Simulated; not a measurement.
Consider CaH2S2 (model structure).

The cell holds 5 atoms: 1 Ca, 2 S and 2 H. Cell: a = 4.499 Å, b = 4.499 Å, c = 30.666 Å, α = 90.0°, β = 90.0°, γ = 60.0°. All O replaced by S in a single layer of CaH2O2. Vacuum lies along c.

```xyz
5
Lattice="4.4986 0.0000 0.0000 2.2493 3.8959 0.0000 0.0000 0.0000 30.6658" Properties=species:S:1:pos:R:3
Ca    4.4986    2.5972   10.1935
S     0.0000    0.0000    8.8211
S     2.2493    1.2986   11.4055
H     0.0000    0.0000    7.4712
H     2.2493    1.2986   10.0396
```

Method: DFT, PBE, plane-wave PAW, default files, scalar-relativistic, independent-particle optical response without local fields. Run with response mesh 9×9×1, line width 0.1 eV, scissors 0.5 eV, cutoff 420 eV, fixed occupations, geometry relaxed. Values taken over the cell's volume include its vacuum. Excitons and phonon-assisted transitions are missing, and so are local fields.

Predict the Im polarisability per area against photon energy.

Light drives vertical transitions, so the absorption sets in only above the least direct gap, 4.42 eV, apart from the broadening. Distinct peaks of the Im polarisability per area, E ∥ x or y stand at 4.80, 5.60, 6.35, 7.05 and 9.25 eV; the one at 5.6 eV is strongest. It passes 3 % of its top at 4.4 eV.

The Im polarisability per area, E ∥ x or y has structure finer than the step of the table below, so its rows give means over 0.5 eV, whole bins alone (the curve runs from 0 to 20 eV). Peaks (eV: height): 4.80: 1.25, 5.60: 4.83, 6.35: 2.13, 7.05: 3.90, 9.25: 1.65, 13.55: 1.23.

Im polarisability per area, E ∥ x or y against photon energy; means over each step:

photon energy (eV), Im polarisability per area, E ∥ x or y (Å) and a bar:
```
      4.0       0.00 
      4.5       0.63 ######
      5.0       0.94 #########
      5.5       2.95 ############################
      6.0       1.99 ###################
      6.5       1.61 ###############
      7.0       3.12 ##############################
      7.5       2.57 #########################
      8.0       1.66 ################
      8.5       1.07 ##########
      9.0       1.19 ###########
      9.5       1.42 ##############
     10.0       1.22 ############
     10.5       0.99 ##########
     11.0       0.89 #########
     11.5       0.76 #######
     12.0       0.72 #######
     12.5       0.81 ########
     13.0       0.74 #######
     13.5       1.01 ##########
     14.0       0.67 ######
     14.5       0.54 #####
     15.0       0.42 ####
     15.5       0.36 ###
     16.0       0.29 ###
     16.5       0.24 ##
     17.0       0.21 ##
     17.5       0.20 ##
     18.0       0.18 ##
     18.5       0.14 #
     19.0       0.10 #
     19.5       0.09 #
```

Measured cost: 95 s on 4 threads of AMD EPYC 7R43 (Zen 3), shared host (SCF and optical response, PBE, CaH2S2, 5 atoms, k-mesh 7×7×1, cutoff 420 eV, dense mesh 9×9×1).

[Logs are printed without paths, hosts, clocks, repeated set-up lines and the standing remarks that a program may print on its own settings, such as how far it seeks lower states.]

[Hosts, paths, dates, database ids (printed as entryN), source tags and the programs' standing remarks are cut or masked in the printed files.]
